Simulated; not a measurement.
# Static dielectric constant and longitudinal phonon frequencies of rutile TiO₂ normal to the c axis

Rutile owes its large static dielectric constant to a soft polar lattice mode. I have the transverse frequencies and oscillator strengths of the three infrared-active modes polarised along a, from a linear-response phonon run. I want to know by hand what static constant and which longitudinal frequencies they imply. The first matters for a capacitor or a microwave resonator, the second for the infrared reflection bands. I also want to know whether I may treat each mode by itself, as one does for a crystal with a single polar mode.

## One field, three oscillators

I take the lattice as harmonic and undamped, which is enough for locating poles and zeros. For a field $E$ along a, each normal coordinate obeys

$$\ddot Q_j=-\omega_j^2Q_j+p_jE,\qquad p_j=\sum \frac{Z^*e}{\sqrt M},$$

where the sum runs over the atoms, weighted by the mode's eigenvector. The mode adds $p_jQ_j/\Omega$ to the polarisation, $\Omega$ being the cell volume. The electrons follow the ions instantly, since the gap is far above any phonon energy, so they enter through a constant $\varepsilon_\infty$. Solving for $Q_j$ at frequency $\omega$ gives

$$\varepsilon(\omega)=\varepsilon_\infty+\sum_j\frac{\Omega_j^2}{\omega_j^2-\omega^2},\qquad \Omega_j^2=\frac{S_je^2}{\varepsilon_0\,\Omega\,u}.$$

With an index, $\Omega_j$ is the ionic plasma frequency of a mode; without one, $\Omega$ is the volume.

| quantity | symbol | value | unit | origin |
| --- | --- | --- | --- | --- |
| volume of the primitive cell | $\Omega$ | 60.341 | Å³ | computed [1] |
| electronic dielectric constant along this axis | $\varepsilon_\infty$ | 7.473 | – | computed [1] |
| transverse frequency of polar mode 1 | $\omega_1$ | 126.7 | cm⁻¹ | computed [1] |
| oscillator strength of mode 1, the squared mode charge (Σ Z* e/√M)² | $S_1$ | 3.802 | e²/u | computed [1] |
| transverse frequency of polar mode 2 | $\omega_2$ | 381.0 | cm⁻¹ | computed [1] |
| oscillator strength of mode 2, the squared mode charge (Σ Z* e/√M)² | $S_2$ | 0.3289 | e²/u | computed [1] |
| transverse frequency of polar mode 3 | $\omega_3$ | 485.9 | cm⁻¹ | computed [1] |
| oscillator strength of mode 3, the squared mode charge (Σ Z* e/√M)² | $S_3$ | 0.8815 | e²/u | computed [1] |

[1] Computed: unnamed code, DFT LDA, scalar-relativistic, plane waves, PAW.

Constants: $e$ = 1.6022×10⁻¹⁹ C; $u$ = 1.6605×10⁻²⁷ kg; $e^2/4\pi\varepsilon_0$ = 14.4 eV Å; $c$ = 2.9979×10⁸ m/s.

The starting structure came from the Crystallography Open Database. The run behind the computed values was this:

The runs behind the computed values (settings):

| task | program | k mesh | cutoff | occupations | volume an atom (Å³) | gap on the mesh (eV) |
| --- | --- | --- | --- | --- | --- | --- |
| phonons by linear response | unnamed code | 8×8×8 | 420 eV | fixed | 10.057 | 1.86 |

To work in wavenumbers I collect the constants into one factor, for $S$ in $e^2/u$ and $\Omega$ in Å³. One factor of $e$ turns eV into joules, $10^{-20}$ turns Å² into m², and 100 turns the speed of light into cm/s:

$$K=\frac{4\pi\times14.4\times1.6022\times10^{-19}}{1.6605\times10^{-27}\times10^{-20}\,(2\pi\times2.9979\times10^{8}\times100)^2}=4.9210\times10^{7}\ \mathrm{cm^{-2}\,Å^3}\,u/e^2.$$

Then $\Omega_j^2=KS_j/\Omega$:

$$\Omega_1^2=\frac{4.9210\times10^{7}\times3.802}{60.341}=3.101\times10^{6}\ \mathrm{cm^{-2}},$$

$$\Omega_2^2=\frac{4.9210\times10^{7}\times0.3289}{60.341}=2.682\times10^{5}\ \mathrm{cm^{-2}},$$

$$\Omega_3^2=\frac{4.9210\times10^{7}\times0.8815}{60.341}=7.189\times10^{5}\ \mathrm{cm^{-2}}.$$

## The static constant

At $\omega=0$,

$$\varepsilon(0)=7.473+\frac{3.101\times10^{6}}{126.7^2}+\frac{2.682\times10^{5}}{381.0^2}+\frac{7.189\times10^{5}}{485.9^2}=205.5.$$

The first mode alone supplies about 193 of this.

## Each mode by itself

A longitudinal wave has $D=0$, so the ions create their own field, $E=-\sum_kp_kQ_k/(\varepsilon_0\varepsilon_\infty\Omega)$. Put back into the equation of motion, it gives

$$\omega^2Q_j=\omega_j^2Q_j+\sum_k\frac{\Omega_j\Omega_k}{\varepsilon_\infty}Q_k .$$

If I keep only $k=j$, each mode feels only its own field and $\omega_L^2=\omega_j^2+\Omega_j^2/\varepsilon_\infty$. This is first-order perturbation theory, and it needs $\Omega_j^2/\varepsilon_\infty$ to be small beside the spacing of the squared transverse frequencies. For the strongest and the highest mode I get

$$\omega_{L1}^{\rm alone}=\sqrt{126.7^2+\frac{3.101\times10^{6}}{7.473}}=656.5\ \mathrm{cm^{-1}},$$

$$\omega_{L3}^{\rm alone}=\sqrt{485.9^2+\frac{7.189\times10^{5}}{7.473}}=576.5\ \mathrm{cm^{-1}}.$$

The first value has jumped over both higher transverse frequencies, so the condition is badly violated.

## All modes together

The exact longitudinal frequencies are the zeros of $\varepsilon(\omega)$. Every term of the sum rises with $\omega$, so between neighbouring poles $\varepsilon$ climbs from $-\infty$ to $+\infty$ and crosses zero once. Above the last pole it climbs from $-\infty$ towards $\varepsilon_\infty$ and again crosses once. I stepped through each interval until the sign changed:

ε(ω) a little below and above each zero (arithmetic):

| zero | ω below (cm⁻¹) | ε | ω above (cm⁻¹) | ε |
| --- | --- | --- | --- | --- |
| 1 | 353.24 | −1.4321 | 357.24 | 1.5956 |
| 2 | 435.35 | −1.0102 | 439.35 | 1.0391 |
| 3 | 789.76 | −0.045189 | 793.76 | 0.044595 |

I then halved each bracket repeatedly, keeping the half with the sign change, until it was narrower than 0.1 cm⁻¹. The zeros are

$$\omega_{L1}=355.2,\qquad \omega_{L2}=437.4,\qquad \omega_{L3}=791.8\ \mathrm{cm^{-1}}.$$

Writing $\varepsilon(\omega)$ as $\varepsilon_\infty\prod_j(\omega_{Lj}^2-\omega^2)/(\omega_j^2-\omega^2)$ and setting $\omega=0$ gives the generalised Lyddane-Sachs-Teller relation, which checks the roots:

$$\varepsilon_\infty\prod_j\left(\frac{\omega_{Lj}}{\omega_j}\right)^2=7.473\left(\frac{355.2}{126.7}\times\frac{437.4}{381.0}\times\frac{791.8}{485.9}\right)^2=205.6,$$

the same as the direct sum within rounding.

## Against the full calculation and a measurement

| quantity | this estimate | held against | unit | estimate less reference |
| --- | --- | --- | --- | --- |
| strongest mode taken alone, against the diagonalisation of the dynamical matrix with the macroscopic field (longitudinal mode next above it) | 656.5 | 355.2 (a) | cm⁻¹ | +301 (+85 %) |
| highest mode taken alone, against the diagonalisation of the dynamical matrix with the macroscopic field (highest of these longitudinal modes) | 576.5 | 791.7 (a) | cm⁻¹ | −215 (−27 %) |
| highest zero of ε(ω), against the diagonalisation of the dynamical matrix with the macroscopic field | 791.8 | 791.7 (a) | cm⁻¹ | +0.10 (+0.0 %) |
| static dielectric constant, against the relaxed-ion tensor of the same run | 205.5 | 205.5 (a) | – | 0 (+0.0 %) |
| static dielectric constant, against measurement (along a) | 205.5 | 115 (b) | – | +90.5 (+79 %) |

(a) Full calculation, as in [1].

(b) Measured: "Anomalous Anisotropic Exciton Temperature Dependence in Rutile TiO2" (2017, arXiv:1704.00176); 4 K; capacitance measurement; Literature capacitance value from another sample, quoted as model input.

The agreement of the highest zero and of $\varepsilon(0)$ with the program shows only that my units and bookkeeping are right, because the program does equivalent algebra on the same data.

The isolated-mode errors are real failures of that approximation. The trace of the coupled equations gives $\sum\omega_L^2=\sum\omega_j^2+\sum\Omega_j^2/\varepsilon_\infty$, which the isolated formula also satisfies. The coupling therefore only redistributes the squared frequencies, pushing the highest one up at the expense of those below. Pairing a longitudinal with a transverse mode is a convention, since their eigenvectors differ. If I pair the strongest mode with the highest longitudinal one, its isolated estimate is 135 cm⁻¹ too low instead of 301 cm⁻¹ too high. Neither pairing rescues the formula.

The measured constant, a capacitance value at 4 K taken over from the literature as a model input, is a real test, and the computed constant is 79 % above it. The electronic part is far too small to explain this, and the strength $S_1$ enters only linearly. The soft frequency enters as $1/\omega_1^2$: with all else fixed, it would have to be a little over a third higher, near 170 cm⁻¹, to give the measured value. That means adding roughly $1.4\times10^4$ cm⁻² to $\omega_1^2$, only a few per cent of the $\Omega_1^2/\varepsilon_\infty$ that the macroscopic field contributes. A soft mode is a small remainder of large opposing forces, so a modest error in those forces suffices.

As to where that error comes from, I can argue two signs:

- **Volume.** LDA usually makes the cell slightly too small. Compression stiffens this mode in rutile and would lower $\varepsilon(0)$, so this error goes the wrong way.
- **Zero-point motion.** The calculation leaves it out. In an incipient ferroelectric such as rutile it stiffens the soft mode, so including it would lower $\varepsilon(0)$ towards the measurement. I doubt that it covers the whole gap.

The rest I can only conjecture: the LDA forces at a given volume, or the 420 eV cutoff, which is modest for an oxide when so delicate a balance is at stake. Clamping the cell is not a cause, because rutile has an inversion centre and no piezoelectric strain.

## What I would use these numbers for

For a cryogenic capacitor or resonator with its field along a, I would use the measured constant. Capacitance is proportional to $\varepsilon(0)$. The frequency of a resonator that holds most of its field inside goes as $1/\sqrt{\varepsilon(0)}$, so the computed value would put it about a quarter too low, where a design can bear a per cent at most.

For planning an infrared reflectivity measurement the longitudinal frequencies are much safer. Between each transverse frequency and the zero above it $\varepsilon$ is negative and the crystal reflects strongly, with edges rounded by damping. By the sum rule, the correction to $\omega_1^2$ estimated above can raise the highest zero by no more than about 9 cm⁻¹ and the lowest by about 20 cm⁻¹. An electronic constant that is too high, as semilocal functionals tend to give, also shifts the zeros down: by the slope of $\varepsilon(\omega)$ in the table of brackets, lowering $\varepsilon_\infty$ by a tenth would raise the highest zero by about 30 cm⁻¹. Choosing a spectral range can bear both. The lower edge of the first band is the exception, since it is the doubtful soft frequency itself, and I would start the scan well below it and expect the edge higher up.

Measured cost of this study's runs, whether or not they are used above (LDA, TiO2, 6 atoms, cutoff 420 eV), all on 8 threads of Arm Neoverse N1, shared host:

| run | k-mesh | runs | wall time |
| --- | --- | --- | --- |
| cell relaxation | 6×6×8 | 1 | 14 s |
| cell relaxation | 8×8×8 | 2 | 5.2 to 7.9 s each |
| DFPT phonons and Raman tensors | 8×8×8 | 1 | 8.5 min |
